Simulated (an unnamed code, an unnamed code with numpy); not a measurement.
# CsO: pressure against V/V0, fitted and tested on a withheld row

System: CsO, 2 Cs and 2 O in the cell, space group Immm. Cell as run: a = 5.397, b = 5.397, c = 5.397 Å, angles 132.8, 106.9, 91.7°, 4 atoms. From the study “CsO: band edges against volume”.

Method: DFT LDA, scalar-relativistic, plane waves, PAW (unnamed code). Settings shared by all rows: cutoff 420 eV, 8×8×8 k-mesh, Gaussian occupations. Semilocal functionals usually give gaps that are too small, and light masses that are too light along with them. Spin–orbit coupling is left out, which can shift and split bands of the heavier elements.

The table, with one value held back:

| V/V0 | pressure (GPa) |
| --- | --- |
| 0.85 | 2.50 |
| 0.9 | 0.27 |
| 0.94 | -1.04 |
| 0.97 | -1.80 |
| 1.03 | -2.78 |
| 1.06 | ? |

Q: Fit the rows given and predict the pressure at V/V0 = 1.06.

**Law.** The bulk modulus is B = −dP/d ln V, and it changes with volume, so the pressure is fitted as a parabola in u = ln(V/0.97). In symbols, P = c0 + c1 u + c2 u², with pressure in GPa.

**Fit.** Least squares on 5 rows gives c0 = -1.8001, c1 = -21.3854 and c2 = 84.5292.

| V/V0 | u | computed | fit | computed − fit |
| --- | --- | --- | --- | --- |
| 0.85 | -0.13206 | 2.50 | 2.498 | 0.002 |
| 0.9 | -0.074901 | 0.27 | 0.276 | -0.006 |
| 0.94 | -0.031416 | -1.04 | -1.045 | 0.005 |
| 0.97 | 0 | -1.80 | -1.800 | 0.000 |
| 1.03 | 0.060018 | -2.78 | -2.779 | -0.001 |

At V = 0.97, where u = 0, the slope gives B = −dP/d ln V = 21.4 GPa. The fit crosses zero pressure at u = -0.0666, V = 0.9075.

**Prediction.** At V/V0 = 1.06, u = 0.088728, so the law predicts -3.032 GPa. The computed value is -3.02 GPa, 0.012 above the prediction (0.4 % of it). The row lies beyond the fitted rows, so this is an extrapolation. The miss is 3.4 times the rms residual of the fit, 0.004.

Wall times in the study that this comes from, which may hold more runs than are used here (unnamed code, LDA, CsO, 4 atoms, cutoff 420 eV), all on 4 threads of Arm Neoverse V2, shared host:

| run | k-mesh | dense mesh | runs | wall time |
| --- | --- | --- | --- | --- |
| SCF | 6×6×6 | – | 1 | 1.4 s |
| relaxation of atoms | 8×8×8 | – | 1 | 21 s |
| cell relaxation | 8×8×8 | – | 6 | 20 to 28 s each |
| SCF, dense-mesh levels and bands, from a saved state | 8×8×8 | 12×12×12 | 6 | 7.7 to 9.9 s each |
| SCF and states at listed k-points, from a saved state | 8×8×8 | – | 17 | 2.7 to 7.9 s each |

[Hosts, paths, dates, database ids (printed as entryN), source tags and the programs' standing remarks are cut or masked in the printed files.]
